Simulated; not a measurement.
A series of runs on ZrS3 (layers cut from the bulk crystal).

The cell holds 8 atoms: 6 S and 2 Zr. Cell: a = 5.109 Å, b = 3.612 Å, c = 35.000 Å, α = 90.0°, β = 90.0°, γ = 90.0°. It derives from ZrS3. Vacuum lies along c.

```xyz
8
Lattice="5.1089 0.0000 0.0000 0.0000 3.6117 0.0000 0.0000 0.0000 35.0000" Properties=species:S:1:pos:R:3
S     4.4943    2.7088   14.5526
S     2.4086    2.7088   14.5532
Zr    3.4518    0.9029   16.1209
S     0.8973    0.9029   17.0082
S     3.4518    2.7088   17.9918
Zr    0.8973    2.7088   18.8791
S     1.9405    0.9029   20.4468
S     4.9636    0.9029   20.4474
```

The structure was relaxed with PBE-D3(BJ). The runs that relaxed it are not among those shown.

G0W0 on PBE, 4×4×1 mesh, PAW set soft_1 files, bands and screening cutoff raised together. Program: an electronic-structure code.

```csv
run,1000 / bands,G0W0 gap (eV)
"843 bands, 67.5 eV",1.186,2.199
"472 bands, 45 eV",2.119,2.140
"102 bands, 13.5 eV",9.804,2.410
```

Q: Fit the values against 1000 / bands by a straight line and predict the withheld run, 235 bands, 27 eV (1000 / bands = 4.255). How good is the prediction?

Least squares: the means are x = 4.37 and y = 2.250 eV; Σ(x − x̄)(y − ȳ) = 1.282 and Σ(x − x̄)² = 44.73, so the slope is 0.02866.

G0W0: 2.124 +0.0287 x eV, with an r.m.s. residual of 0.035 eV. It predicts 2.246 eV; the run gave 2.110 eV, a miss of −0.136 eV, 45 % of the range of the series. The form is too simple for this series.

With all rows in place the slope between neighbours lies between -0.06325 and +0.05407, so the series is no line and its intercept is not to be trusted.

Limits: not at the basis limit; coarse mesh for a sheet; no spin-orbit coupling.

[Paths, hosts, dates, memory and timing lines, banners, echoed tables and standing remarks are left out of the program output.]

Measured cost of this study's runs, whether or not they are used above (G0W0, PBE, ZrS3, 8 atoms, k-mesh 4×4×1, cutoff 420 eV, contour deformation), all on 4 threads of Arm Neoverse V2, shared host:

| empty bands | screening cutoff | wall time |
| --- | --- | --- |
| 442 | 45 eV | 3.8 min |
| 205 | 27 eV | 69 s |
| 72 | 13.5 eV | 32 s |
| 813 | 67.5 eV | 12 min |

[Logs are printed without paths, hosts, clocks, repeated set-up lines and the standing remarks that a program may print on its own settings, such as how far it seeks lower states.]

[Runs of the session that timed out or met a known fault of the program may be left out.]

[Cells called generated may have been cut or substituted from an entry of the Crystallography Open Database or the Materials Project.]

[Hosts, paths, dates, database ids (printed as entryN), source tags and the programs' standing remarks are cut or masked in the printed files.]
